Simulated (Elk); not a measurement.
**Li2O: optical spectrum from first principles**

Aim: the dielectric function of Li2O, and the optical constants that follow from it.

Program: Elk 11.2.3 (patched build). Level of theory: DFT, PBE, all-electron APW+lo, Dirac cores, scalar-relativistic bands, independent-particle optical response without local fields. Results are calculated unless marked as measured.

### 1. Set-up

It takes space group Fm-3m (No. 225, cubic). Conventional cell: a = 4.610 Å, b = 4.610 Å, c = 4.610 Å, α = 90.00°, β = 90.00°, γ = 90.00°. Nearest to O lie 8 Li at 2.00 Å. Nearest to Li lie 4 O at 2.00 Å. Farther neighbours and most contacts between anions are not listed.

### 2. Ground state

First the ground state: is it a metal or has it a gap?

This step: DFT, PBE, all-electron APW+lo, Dirac cores, scalar-relativistic bands, ground state (Elk 11.2.3 (patched build)).

Contents of elk.in:

```
tasks
  0
  120

xctype
  20

nempty
  14

lorbcnd
  .true.

rgkmax
  7.0

swidth
  0.0018375

maxscl
  100

epsengy
  1e-05

sppath
  './'

avec
  0.000000000000 4.355818717262 4.355818717262
  4.355818717262 0.000000000000 4.355818717262
  4.355818717262 4.355818717262 0.000000000000

atoms
  2
  'O.in'
  1
  0.000000000000 0.000000000000 0.000000000000   0.000 0.000 0.000
  'Li.in'
  2
  0.750000000000 0.750000000000 0.750000000000   0.000 0.000 0.000
  0.250000000000 0.250000000000 0.250000000000   0.000 0.000 0.000

ngridk
  12 12 12
```

The run is started by

```console
> OMP_NUM_THREADS=4 elk
```

The next run changes these lines of the input before it:

```diff
@@ -1,4 +1,6 @@
 tasks
-  0
-  120
+  121
+
+optcomp
+  1 1
 
@@ -17,9 +19,7 @@
 swidth
-  0.0018375
+  0.0073499
 
-maxscl
-  100
-
-epsengy
-  1e-05
+wplot
+  400 100 0
+  0.0 0.80849
```

**Question.** What will these runs give for the electronic dielectric constant ε∞, mean over x, y and z; and main peak of Im epsilon, first axis?

At this level (PBE, independent particles) Li2O has ε∞ = 2.94 and n = 1.72 at 1550 nm, and Im ε peaks at 7.4 eV. On the mesh the gap is 5.02 eV and the least direct gap 5.33 eV, so on this mesh the band edges lie at different points. Distinct maxima of Im ε, read by a parabola through the highest points, lie at 6.94 eV (4.0), 7.40 eV (4.2), 13.18 eV (3.7) and 17.93 eV (1.0).

* electronic dielectric constant ε∞, mean over x, y and z (by symmetry where fewer were run) (independent particles): 2.94
* main peak of Im epsilon, first axis: 7.40 eV

Excitons and phonon-assisted transitions are missing, and so are local fields; PBE gaps are as a rule too small, which pulls the onset down and ε∞ up. The sum runs over mesh points, so small or evenly spaced maxima can still be ripples of the mesh.

Wall times of the underlying runs (Elk, PBE, LAPW, Li2O, 3 atoms, k-mesh 12×12×12), all on 4 threads of Arm Neoverse V1, shared host:

| run | wall time |
| --- | --- |
| SCF | 12 s |
| independent-particle spectrum | 3.4 s |

Each time is that of one step. Some steps read the files of earlier runs, which need not all be listed here.

[Machine, clock and banner lines and Python warnings are left out of the logs.]

[Logs are printed without paths, hosts, clocks, repeated set-up lines and the standing remarks that a program may print on its own settings, such as how far it seeks lower states.]

[Hosts, paths, dates, database ids (printed as entryN), source tags and the programs' standing remarks are cut or masked in the printed files.]
